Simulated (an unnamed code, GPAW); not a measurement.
# Bands by layer and vacuum level of the (110) face of zinc-blende SiC (16-atom slab), part 2 of 3

How far below the vacuum do the levels of the (110) face of zinc-blende SiC (16-atom slab) lie, and where along the normal do they sit?

The unnamed code and GPAW 26.7.0; DFT, PBE, plane-wave PAW, default files, scalar-relativistic (the session's first sound run).

So far, gap on the k-mesh (eV): step 2 (the crystal that the slab is cut from) 1.36.

**4. Bands by layer**

This is the main run. States are solved along the surface zone's path and weighed by where they lie along the normal, since photoemission sees the top layers.

input.yaml reads:

```yaml
crystal:
  lattice:
    - [4.358, 0.0, 0.0]
    - [0.0, 3.0815713524, 0.0]
    - [0.0, 0.0, 23.7854997334]
  atoms:
    - { symbol: C, position: [0.7537475586, 0.5, 0.7279634862] }
    - { symbol: Si, position: [0.9504869673, 0.0, 0.7175630412] }
    - { symbol: C, position: [0.2551916561, 0.0, 0.6633354228] }
    - { symbol: Si, position: [0.5005540889, 0.5, 0.6650096769] }
    - { symbol: C, position: [0.7468215402, 0.5, 0.5977002488] }
    - { symbol: Si, position: [0.9977195048, 0.0, 0.597107424] }
    - { symbol: C, position: [0.25, 0.0, 0.53238918] }
    - { symbol: Si, position: [0.5, 0.5, 0.53238918] }
    - { symbol: Si, position: [1.0, 0.0, 0.46761082] }
    - { symbol: C, position: [0.75, 0.5, 0.46761082] }
    - { symbol: C, position: [0.2468215402, 0.0, 0.4022997512] }
    - { symbol: Si, position: [0.4977195048, 0.5, 0.402892576] }
    - { symbol: C, position: [0.7551916561, 0.5, 0.3366645772] }
    - { symbol: Si, position: [1.0005540889, 0.0, 0.3349903231] }
    - { symbol: C, position: [0.2537475586, 0.0, 0.2720365138] }
    - { symbol: Si, position: [0.4504869673, 0.5, 0.2824369588] }
kpoints:
  mp_grid: { grid: [10, 12, 1] }
scf:
  occupations: { method: fermi_dirac, width: 0.05 }
  n_extra_bands: 13
hamiltonian:
  xc: pbe
  pseudopotentials: { kind: paw }
output:
  forces: true
  write_potential: true
  volumetric_format: []
  dos:
    projected: true
    de: 0.05
    e_range: [-30, 12]
    method: { smearing: { sigma: 0.15, scheme: gaussian } }
  eigenstates:
    kpoints:
      - [0.5, 0.0, 0.0]
      - [0.4375, 0.0, 0.0]
      - [0.375, 0.0, 0.0]
      - [0.3125, 0.0, 0.0]
      - [0.25, 0.0, 0.0]
      - [0.1875, 0.0, 0.0]
      # [... 28 more points ...]
      - [0.5, 0.1, 0.0]
      - [0.5, 0.05, 0.0]
    e_range: [-8.0, 4.0]
    unfold:
      supercell_matrix: [[1, 0, 0], [0, 1, 0], [0, 0, 1]]
      layers:
        axis: 3
        edges: [0.103867, 0.369482, 0.402553, 0.597447, 0.630517, 0.896132]
```

The run is started by

```sh
dft run input.yaml --threads 8 --pin off --max-ram 24576MiB --backend cpu --events-out ev --progress --plain --runs-dir out
```

Numbers of over 12 decimals in the logs are rounded to 6 here.

Log:

```text
[...]
Crystal: 16 atoms, lattice volume = 319.427 Å³
Basis set: ecut = 420 eV, 6211 PW (Γ), exchange–correlation on 60×48×320 points (8 copies of the dense FFT grid, shifted against one another)
Bands: 45, of which v1, the nominal top of the filled ones, is band 32 counted from 1 (31 counted from 0)
Symmetry: 4 space group operations
[...]
k-points: 42 of 120 (time reversal used)
[...]
SCF iter   1: F=—  HF=-7092.351642 eV  |F-HF|=—  |Δ(HF+E_count)|=         —  Δρ=4.28e-3  dr2=7.79e-2  ethr=1.77e-3  ⟨swp⟩=11.6  Hψ=12645  notcnv=0  defer=103
[...]
SCF iter   8: F=-7092.338032 eV  HF=-7092.338032 eV  |F-HF|=1.65e-9  |Δ(HF+E_count)|=   5.02e-8  Δρ=1.89e-6  dr2=1.15e-8  ethr=1.56e-10  ⟨swp⟩=28.0  Hψ=20456  notcnv=0
SCF 1 converged in 8 iterations: F = -7092.338032 eV  dr2 = 1.15e-8
[...]
SCF converged after 8 iterations
Free energy (F): -7092.338032 eV
[...]
Internal energy: -7092.337043 eV  (E = F + TS)
E sigma→0 (E₀):  -7092.337538 eV
Entropy (-TS):   -0.000989 eV (-0.062 meV/atom)
Fermi energy:    2.704567 eV
[...]
--- Forces (eV/Å), atoms counted from 1 ---
  atom   1  C      0.02427482     0.00000000     0.01296108
  atom   2  Si     0.00532303     0.00000000    -0.00604837
  atom   3  C     -0.00202353     0.00000000     0.01192611
  atom   4  Si    -0.01640230     0.00000000    -0.00762471
  atom   5  C     -0.00824085     0.00000000    -0.00201112
  atom   6  Si     0.00395613     0.00000000    -0.00348729
  atom   7  C     -0.01108158     0.00000000     0.11532091
  atom   8  Si     0.00418896    -0.00000000     0.17813674
  atom   9  Si     0.00418896    -0.00000000    -0.17813674
  atom  10  C     -0.01108158     0.00000000    -0.11532091
  atom  11  C     -0.00824085     0.00000000     0.00201112
  atom  12  Si     0.00395613     0.00000000     0.00348729
  atom  13  C     -0.00202353     0.00000000    -0.01192611
  atom  14  Si    -0.01640230     0.00000000     0.00762471
  atom  15  C      0.02427482     0.00000000    -0.01296108
  atom  16  Si     0.00532303     0.00000000     0.00604837
  max |Σ_I F_I| component: 1.06e-5 eV/Å
--- Band table (eV; the first three rows and the last of 42) ---
  k-point 0: bands = [... 28 lower, 1.7881, 1.9507, 2.0261, 2.2111, 3.8289, 4.5538, 5.3902, 5.5072, ... 9 higher]
  k-point 1: bands = [... 28 lower, 1.4329, 1.5267, 2.0105, 2.1213, 4.2704, 5.0037, 5.4928, 5.5860, ... 9 higher]
  k-point 2: bands = [... 28 lower, 0.8598, 1.0473, 1.9128, 1.9170, 4.8959, 5.2046, 5.7307, 6.1322, ... 9 higher]
  k-point 41: bands = [... 28 lower, 0.7298, 0.7298, 2.4627, 2.4627, 4.1856, 4.1856, 6.9665, 6.9665, ... 9 higher]
```

Run time: 20 s. Hardware: 8 threads of Arm Neoverse V2, shared host; peak memory 1.3 GiB; 2.6 min of CPU time.

Numbers from this step:

| Quantity | Value |
| --- | --- |
| free energy | -7092.3380 eV |
| energy at zero smearing | -7092.3375 eV |
| smearing term TS | 9.89e-4 eV |
| Fermi energy | 2.705 eV |
| gap on the k-mesh | 0.3925 eV |
| share of occupied states in no projected shell | 0.0111 of the occupied states in the window |

A(k,E), total over k along the path and E. Zero: valence-band maximum.

Ten even steps from '0' (0.1 eV⁻¹) to '9' (13.1 eV⁻¹), each cell a mean:
```
0000011101000001011000012222100000000
0000000000000001100000210000000000000
0000000000000000110022000000000000000
0000000000000000012200000000000000000
0000011111000000002222222222222222100
2222223443222212221100000000000001122
0000233222200111000000000000000000000
2246543333421100000000000000000112222
8863222112241011100000012323434566688
9643221111112210012222233333232321469
2533333211223243321122343332224323552
0044422333233424222222311001120003400
0112132343322322534325333332320023100
2001313212322242365453323332212242022
0110121111222223223454200001000330200
0000020022131333113312453332212302000
2101102211234222320000012331033011222
0120001212112312300000000001210032100
0001010011000131120000000000000310000
0000200011111001015300000000003410000
2222111100000110132451000000133112222
0000011111112233321135312222444000000
```
Columns: k along the path (Å⁻¹) from 0 to 3.48 (not evenly spaced); rows upwards: E (eV) from -7.46 to 1.75.

A(k,E), top over k along the path and E. Zero: valence-band maximum.

Ten even steps from '0' (0.03 eV⁻¹) to '9' (3.46 eV⁻¹), each cell a mean:
```
0000011001000012001000024443100000000
0000000000000001200000420000000000000
0000000000000000220134000000000000000
0000000000000000024310000000000000000
0011111121000000013344444444444443210
4443333343344323431110000000000011344
0000123222100121000000000000000000000
1124533333311100000000000000000011111
6664222111220001100000011212323344456
9753211111112100012222222222132211369
3543343211223233321123233332323322463
0034423344234323333322311001110002400
0102132344322422322223233333320014100
2001323212333241232333333332113233022
0110011111222222112242100000000230200
0000010011131233123312332222211302000
2101102211124222320000001111033021222
1120001111112312200000000000110032111
0000010000000121120000000000000410000
0000100011111001014300000000004320000
3223211000000110123341000000033212333
0000021111112233321245411112433000000
```
Columns: k along the path (Å⁻¹) from 0 to 3.48 (not evenly spaced); rows upwards: E (eV) from -7.46 to 1.75.

A(k,E), middle over k along the path and E. Zero: valence-band maximum.

Values in eV⁻¹, 12 rows by 16 columns, each cell a mean:
```
0.02 0.05 0.43 0.55 0.22 0.03 0.22 0.55 0.39 0.13 0.13 0.09 0.04 0.02 0.02 0.02
0.03 0.04 0.06 0.08 0.05 0.03 0.05 0.33 0.36 0.16 0.03 0.03 0.03 0.02 0.02 0.03
0.20 0.30 0.45 0.84 0.40 0.10 0.06 0.16 0.19 0.16 0.18 0.19 0.18 0.14 0.14 0.18
0.29 0.96 1.93 1.38 1.19 0.32 0.22 0.09 0.05 0.05 0.06 0.08 0.08 0.13 0.20 0.24
4.02 2.93 1.58 1.61 1.93 1.45 0.64 0.35 0.13 0.28 0.87 1.26 1.75 2.25 3.15 3.87
2.61 1.60 1.35 1.00 0.92 1.62 1.23 0.85 1.10 1.61 2.14 1.82 1.25 1.79 1.50 2.79
0.55 1.60 1.23 1.53 1.35 1.41 1.72 1.75 1.55 1.98 0.94 0.81 1.21 0.36 1.45 0.36
0.71 0.91 1.17 0.67 0.98 1.20 1.92 2.96 3.39 1.58 0.78 0.84 0.85 1.48 1.19 0.94
0.21 0.20 0.83 0.80 1.10 1.54 1.85 1.04 1.10 1.78 2.13 1.39 0.86 1.20 0.60 0.21
0.75 0.60 0.39 1.22 1.21 1.46 1.07 1.09 0.12 0.10 0.35 1.01 1.16 0.51 1.04 0.75
0.13 0.42 0.35 0.62 0.70 0.61 0.65 0.89 1.15 0.10 0.06 0.07 0.17 1.18 0.37 0.11
0.55 0.48 0.80 0.53 0.50 0.74 1.15 1.14 1.47 1.46 0.75 0.92 1.69 1.29 0.36 0.56
```
Columns: k along the path (Å⁻¹) from 0 to 3.48 (not evenly spaced); rows upwards: E (eV) from -7.46 to 1.75.

Peaks of A(k,E) at the labelled points: for each region the eleven nearest the zero at most, each over 6 % of that point's highest, and the highest may be left out; weight and spread sum the levels within three half widths or 0.3 eV, so near peaks share levels. Peaks of the spectral function, the first 40 of 112 rows:

```tsv
point	weight on	E (eV)	A (1/eV)	weight near the peak	rms spread of levels (eV)
X	total	-6.94	7.944	2	0
X	total	-5.34	8.03	2	0
X	total	-3.96	8.059	2	0
X	total	-2.44	11.66	6	0.085
X	total	-2.28	17.81	8	0.139
X	total	-2.06	13.37	8	0.145
X	total	-1.94	12.99	6	0.139
X	total	-1.7	13.19	6	0.131
X	total	-0.44	8.118	2	0
X	top	-6.94	2.382	0.6	0
X	top	-5.34	2.34	0.583	0
X	top	-3.96	1.875	0.464	0
X	top	-2.44	3.602	1.711	0.089
X	top	-2.28	4.663	2.177	0.14
X	top	-2.04	3.27	2.08	0.147
X	top	-1.94	3.343	1.264	0.116
X	top	-1.72	1.703	0.994	0.132
X	top	-0.44	3.506	0.873	0
X	middle	-6.94	2.042	0.513	0
X	middle	-5.34	2.764	0.688	0
X	middle	-3.96	3.278	0.815	0
X	middle	-2.28	6.792	2.765	0.129
X	middle	-2.06	5.038	2.977	0.141
X	middle	-1.94	4.709	2.612	0.147
X	middle	-1.7	7.41	2.982	0.115
X	middle	-0.44	0.647	0.144	0
Γ	total	-3.08	5.581	4	0.194
Γ	total	-2.86	8.758	3	0.109
Γ	total	-2.14	4.381	1	0
Γ	total	-1.48	10.14	3	0.041
Γ	total	-1.04	4.742	1	0
Γ	total	-0.66	5.685	3	0.099
Γ	total	-0.48	7.728	4	0.152
Γ	total	-0.26	5.265	3	0.109
Γ	total	1.36	4.1	1	0
Γ	top	-2.86	2.323	0.82	0.111
Γ	top	-2.14	0.941	0.21	0
Γ	top	-1.48	2.342	0.664	0.038
Γ	top	-1.04	1.565	0.35	0
Γ	top	-0.68	1.304	0.701	0.109
```

The DOS has structure finer than the step of the table below, so its rows give means over 1 eV, whole bins alone (the curve runs from -17.5 to 5.67 eV). Peaks (eV: height): total -7.5: 8.65, -3.8: 9.25, -2.9: 9.45, -0.3: 8.08; C 2p -7.5: 4.23, -3.8: 5.47, -2.8: 6.16, -0.3: 6.63; Si 3p -3.8: 2.88, -2.9: 2.78, 2.4: 2.95, 4.9: 2.08; C 2s -11.9: 2.78, -11.4: 2.59, -10.9: 2.64, -6.8: 0.632; Si 3s -11.9: 1.14, -7.5: 2.64, 2.4: 0.430, 4.9: 0.863.

Table of DOS by E, zero at the valence-band maximum; means over each step; values in states/eV/cell:

```tsv
E (eV)	total	C 2p	Si 3p	C 2s	Si 3s
-17	0	0	0	0	0
-16	0.147	0.00356	0.0126	0.0573	0.0723
-15	1.27	0.0721	0.243	0.457	0.491
-14	2.20	0.178	0.559	0.786	0.663
-13	3.13	0.260	0.851	1.23	0.767
-12	4.81	0.313	1.36	2.21	0.902
-11	4.30	0.171	1.45	2.29	0.353
-10	0.155	0.00319	0.0577	0.0898	0.00341
-9	0.342	0.159	0.0998	0.0117	0.0693
-8	4.61	2.24	0.879	0.240	1.23
-7	5.15	2.45	0.908	0.519	1.24
-6	3.14	1.59	0.780	0.354	0.386
-5	5.55	3.04	1.71	0.338	0.411
-4	7.10	4.17	2.17	0.314	0.369
-3	8.34	5.39	2.42	0.192	0.231
-2	7.76	5.57	1.82	0.121	0.116
-1	2.82	2.19	0.448	0.0698	0.0331
0	3.23	2.59	0.295	0.199	0.0217
1	0.691	0.138	0.426	0.0555	0.0283
2	3.14	0.587	1.83	0.265	0.230
3	2.85	0.471	1.32	0.383	0.247
4	4.03	0.837	1.50	0.438	0.340
5	5.26	0.993	1.62	0.438	0.715
```

This run's widths, added to any smearing of the DOS itself: Gaussian 0.15 eV, Lorentzian 0.1 eV plus 0.03 an eV of depth. The intensity by binding energy, zero at the valence-band maximum; values in % of the maximum within 13 eV:

```tsv
binding energy (eV)	21.2 eV	40.8 eV	1486.7 eV	5414.7 eV
-1	1.46	1.46	0.691	0.480
0	39.8	42.6	9.34	5.08
1	29.1	25.3	6.40	3.43
2	95.6	84.7	25.8	13.4
3	95.6	88.0	37.7	22.3
4	72.4	68.0	42.1	28.9
5	51.8	49.5	39.9	29.9
6	27.6	28.1	33.0	27.6
7	41.2	42.8	67.9	63.7
8	35.2	34.8	59.4	57.9
9	5.05	5.78	10.3	9.13
10	2.16	4.85	12.1	8.84
11	8.47	28.0	78.5	54.5
12	-	30.0	97.5	76.6
13	-	20.1	70.0	58.3
14	-	13.3	50.8	44.2
15	-	7.72	33.8	30.7
16	-	1.90	8.22	7.47
17	-	0.703	2.47	2.15
```

Maxima picked by a test of local sharpness, so broad peaks and shoulders can be missing; peaks within 0.45 eV of a curve's cut are left out. Valence peaks, by row:

```tsv
photon energy (eV)	binding energy (eV)	height (% of the maximum within 13 eV)	main shell	its share (%)
21.2	7.558	55.28	C 2p	93.05
21.2	5.408	51.52	C 2p	93.64
21.2	3.758	83.75	C 2p	95.65
21.2	2.808	100	C 2p	96.87
21.2	0.3081	95.68	C 2p	97.96
40.8	11.81	31.12	C 2s	67.12
40.8	7.508	55.07	C 2p	77.07
40.8	5.408	49.7	C 2p	81.18
40.8	3.758	78.35	C 2p	86.91
40.8	2.808	91.68	C 2p	90.46
40.8	0.3081	100	C 2p	93.95
1487	11.86	99.5	C 2s	54.92
1487	7.508	100	Si 3s	79.9
1487	5.458	44.13	Si 3s	45.95
1487	4.858	40.37	Si 3s	45.44
1487	3.808	45.3	Si 3p	37.1
1487	2.958	37.83	Si 3p	45.79
1487	0.3081	19.54	C 2s	47.61
5415	11.91	77.47	Si 3s	52.93
5415	7.508	100	Si 3s	90.55
5415	5.458	33.62	Si 3s	68.15
5415	3.808	30.21	Si 3s	62.41
5415	3.058	22.44	Si 3s	57.22
5415	0.3081	10.25	C 2s	55.71
```

The planar mean, electrostatic potential oscillates, so the rows of the table below give means over windows of 1.49 Å about each position, cut where the curve ends. Its maxima inside the range that stand out by 2 % of the span (Å: eV): 7.3: -6.49, 8.8: -2.81, 10.4: -3.56, 11.9: -3.49, 13.4: -3.56, 15.0: -2.81, 16.5: -6.49. Its minima: 6.5: -11.1, 8.0: -12.7, 9.5: -12.3, 11.1: -12.5, 12.6: -12.5, 14.3: -12.3, 15.8: -12.7, 17.2: -11.1.

From the valence-band maximum. The planar mean, electrostatic potential by z; means over each step:

```tsv
z (Å)	planar mean, electrostatic potential (eV)
0.74	5.54
2.23	5.54
3.72	5.52
5.21	4.05
6.70	-7.89
8.19	-8.34
9.68	-8.07
11.17	-8.21
12.66	-8.21
14.15	-8.06
15.64	-8.47
17.13	-7.64
18.62	4.26
20.11	5.53
21.60	5.54
23.09	5.54
```

The intensity has structure finer than the step of the table below, so its rows give means over 0.5 eV, whole bins alone (the curve runs from -17.5 to 1.47 eV). Peaks (eV: height): C K -7.43: 46.8, -2.43: 99.9, -0.33: 58.0; C K, E along x -7.53: 47.3, -2.63: 97.1, -0.33: 73.2; C K, E along y -7.43: 53.1, -2.43: 101; C K, E along z -7.43: 40.1, -2.43: 103, -0.33: 83.2; Si K-beta -11.53: 54.2, -3.13: 100.0.

Shapes are the site's partial DOS without matrix elements, which overweights lines from ligand s bands. Table of intensity by emission energy less the core level's binding energy, zero at the valence-band maximum; means over each step; 7 of 9 lines; values in % of the unpolarised maximum:

```tsv
emission energy less the core level's binding energy (eV)	C K	C K, E along x	C K, E along y	C K, E along z	Si K-beta	Si K-beta, E along x	Si K-beta, E along y
-17.0	0.224	0.218	0.228	0.225	2.18	2.18	2.34
-16.5	0.297	0.287	0.297	0.308	3.07	3.06	3.26
-16.0	0.477	0.451	0.462	0.518	4.85	4.83	5.12
-15.5	0.888	0.833	0.842	0.988	8.21	8.20	8.64
-15.0	1.55	1.47	1.47	1.71	13.1	13.2	13.9
-14.5	2.35	2.25	2.24	2.56	18.8	19.1	20.2
-14.0	3.11	3.03	3.04	3.28	24.6	25.1	26.7
-13.5	3.83	3.73	3.79	3.96	30.5	31.2	33.5
-13.0	4.51	4.38	4.47	4.68	37.3	37.9	41.0
-12.5	5.01	4.94	4.98	5.12	44.6	45.3	49.3
-12.0	5.16	5.09	5.06	5.34	51.3	51.8	57.0
-11.5	4.63	4.49	4.50	4.89	53.8	54.0	60.8
-11.0	3.49	3.28	3.36	3.82	48.4	47.8	56.3
-10.5	2.29	2.10	2.26	2.52	33.8	32.0	40.6
-10.0	1.81	1.75	2.00	1.68	19.0	17.6	23.1
-9.5	2.69	2.71	3.44	1.91	13.1	12.3	15.8
-9.0	6.51	6.67	8.71	4.16	15.3	14.5	18.5
-8.5	16.8	17.5	20.3	12.6	23.7	22.4	27.1
-8.0	34.5	35.9	39.2	28.3	34.1	32.5	36.3
-7.5	45.8	46.4	51.8	39.1	39.8	38.5	40.5
-7.0	40.6	40.5	44.4	36.9	39.9	39.3	38.9
-6.5	31.7	31.0	34.6	29.5	39.0	39.1	38.4
-6.0	32.4	31.7	36.4	28.9	45.0	45.9	45.9
-5.5	43.9	43.4	47.3	41.0	59.4	60.7	59.6
-5.0	52.2	51.6	56.2	48.7	71.0	72.2	71.0
-4.5	59.2	59.0	64.3	54.3	79.7	81.1	79.5
-4.0	71.7	69.8	76.6	68.7	90.5	92.2	89.3
-3.5	83.2	80.1	90.0	79.5	98.1	98.7	97.9
-3.0	93.6	91.3	98.3	91.2	99.4	97.8	98.8
-2.5	99.4	96.3	100	102	92.6	89.4	90.1
-2.0	93.4	89.5	96.5	94.1	75.2	71.9	73.8
-1.5	70.4	71.0	76.8	63.3	51.2	49.1	51.4
-1.0	47.8	52.4	46.5	44.6	31.3	28.9	30.8
-0.5	54.9	68.1	23.2	73.3	22.2	18.6	19.5
0.0	40.5	49.6	10.0	62.0	14.3	11.6	12.3
0.5	10.5	11.9	2.92	16.6	6.97	5.90	6.38
1.0	1.95	2.11	1.12	2.62	3.78	3.42	3.61
```

Shapes are the site's partial DOS without matrix elements, which overweights lines from ligand s bands. Emission peaks, by row:

```tsv
line	energy (eV)	height (%)
C K	-7.458	46.87
C K	-2.458	100
C K	-0.3581	58.32
C K, E along x	-7.508	47.42
C K, E along x	-2.608	97.16
C K, E along x	-0.3581	73.55
C K, E along y	-7.458	53.18
C K, E along y	-2.408	100.6
C K, E along z	-7.408	40.19
C K, E along z	-2.408	102.9
C K, E along z	-0.3081	83.45
Si K-beta	-11.56	54.19
Si K-beta	-7.308	40.44
Si K-beta	-3.108	100
Si K-beta, E along x	-11.56	54.42
Si K-beta, E along x	-7.208	39.54
Si K-beta, E along x	-3.358	99.3
Si K-beta, E along y	-11.46	61.18
Si K-beta, E along y	-7.458	40.8
Si K-beta, E along y	-3.208	100.1
Si K-beta, E along z	-11.61	47.18
Si K-beta, E along z	-7.108	41.72
Si K-beta, E along z	-2.858	102.5
Si L2,3	-12.21	52.61
Si L2,3	-7.508	100
```

The spectra weight each projected shell by its atomic cross section (Dirac–Hartree–Slater) and angular factor, for unpolarised light with the analyser at 60° from the beam. Broadening, on top of any smearing of the DOS itself: a Gaussian of 0.15 eV and a Lorentzian of 0.1 eV plus 0.03 times the binding energy (full widths), Fermi edge at 300 K. Each atom is damped by exp[−depth/(λ cos θ)], θ = 0° from the normal, λ from the universal curve. Curves are cut 10 eV under the photon energy, above any shell that the free atom's threshold puts out of reach, or at the lower edge of the window: 11.2 eV at 21.2 eV, 17.6 eV at 40.8 eV, 17.6 eV at 1486.7 eV and 17.6 eV at 5414.7 eV. Dipole terms alone, which is rough above 3 keV; no background, satellites or final-state effects.

How the area divides among the shells (%):

```tsv
shell	21.2 eV	40.8 eV	1486.7 eV	5414.7 eV
C 2s	2.8	15.8	35.0	27.1
C 2p	94.4	73.8	3.2	0.7
Si 3s	0.7	4.2	46.2	65.6
Si 3p	2.1	6.2	15.7	6.5
```

Cross sections used, in Mb an electron:

```tsv
shell	21.2 eV	40.8 eV	1486.7 eV	5414.7 eV
C 2s	0.58	0.56	3.1e-4	6.8e-6
C 2p	2.7	0.84	9.8e-6	5.9e-8
Si 3s	0.13	0.19	5.3e-4	2.1e-5
Si 3p	0.15	0.14	8.8e-5	1.1e-6
```

Regions along c: top from 15.0 to 21.3 Å, middle from 9.6 to 14.2 Å.

States with weight above 0.08 nearest the zero at X of the zone, within the window kept, -7.7 to 1.8 eV (levels that the program groups as degenerate share a row):

```tsv
E (eV)	weight, total	weight, top	weight, middle
-5.34	2.00	0.58	0.69
-3.95	2.00	0.46	0.81
-2.45	2.00	0.68	0.42
-2.29	2.00	0.48	0.77
-2.25	2.00	0.55	0.82
-2.06	2.00	0.47	0.76
-1.93	2.00	0.58	0.63
-1.72	2.00	0.22	1.22
-1.62	2.00	0.20	1.13
-0.44	2.00	0.87	0.14
```

States with weight above 0.08 nearest the zero at Γ of the zone, within the window kept, -7.7 to 1.8 eV (levels that the program groups as degenerate share a row):

```tsv
E (eV)	weight, total	weight, top	weight, middle
-2.13	1.00	0.21	0.41
-1.56	1.00	0.18	0.55
-1.48	1.00	0.29	0.27
-1.46	1.00	0.18	0.49
-1.03	1.00	0.35	0.28
-0.68	1.00	0.24	0.31
-0.51	1.00	0.07	0.68
-0.44	1.00	0.39	0.15
-0.25	1.00	0.33	0.24
1.37	1.00	0.20	0.47
```

States with weight above 0.08 nearest the zero at Y of the zone, within the window kept, -7.7 to 1.8 eV (levels that the program groups as degenerate share a row):

```tsv
E (eV)	weight, total	weight, top	weight, middle
-4.84	2.00	0.64	0.54
-4.43	2.00	0.30	1.07
-3.97	2.00	0.32	1.05
-3.74	2.00	0.28	1.19
-3.47	2.00	0.37	0.91
-2.93	2.00	0.71	0.33
-2.31	2.00	0.52	0.74
-0.28	2.00	0.90	0.12
0.39	2.00	0.79	0.33
1.78	2.00	0.30	1.06
```

States with weight above 0.08 nearest the zero at S of the zone, within the window kept, -7.7 to 1.8 eV (levels that the program groups as degenerate share a row):

```tsv
E (eV)	weight, total	weight, top	weight, middle
-7.38	2.00	0.39	0.90
-5.24	2.00	0.28	1.13
-4.76	2.00	0.40	0.90
-3.98	2.00	0.56	0.52
-3.50	2.00	0.61	0.55
-2.65	2.00	0.52	0.80
-2.34	2.00	0.49	0.82
-1.73	2.00	0.35	1.00
0.00	2.00	0.85	0.15
1.72	2.00	0.89	0.09
```

The largest force component on a free atom is 0.024 eV/Å, so the atoms are at rest for these settings too.

(Continued in part 3 of 3.)

[Logs are printed without paths, hosts, clocks, repeated set-up lines and the standing remarks that a program may print on its own settings, such as how far it seeks lower states.]

[Hosts, paths, dates, database ids (printed as entryN), source tags and the programs' standing remarks are cut or masked in the printed files.]

[Maps of the electrostatic potential energy from the unnamed code leave out the sawtooth potential of an applied field or a dipole correction, so their vacuum need not be flat; work functions include it.]
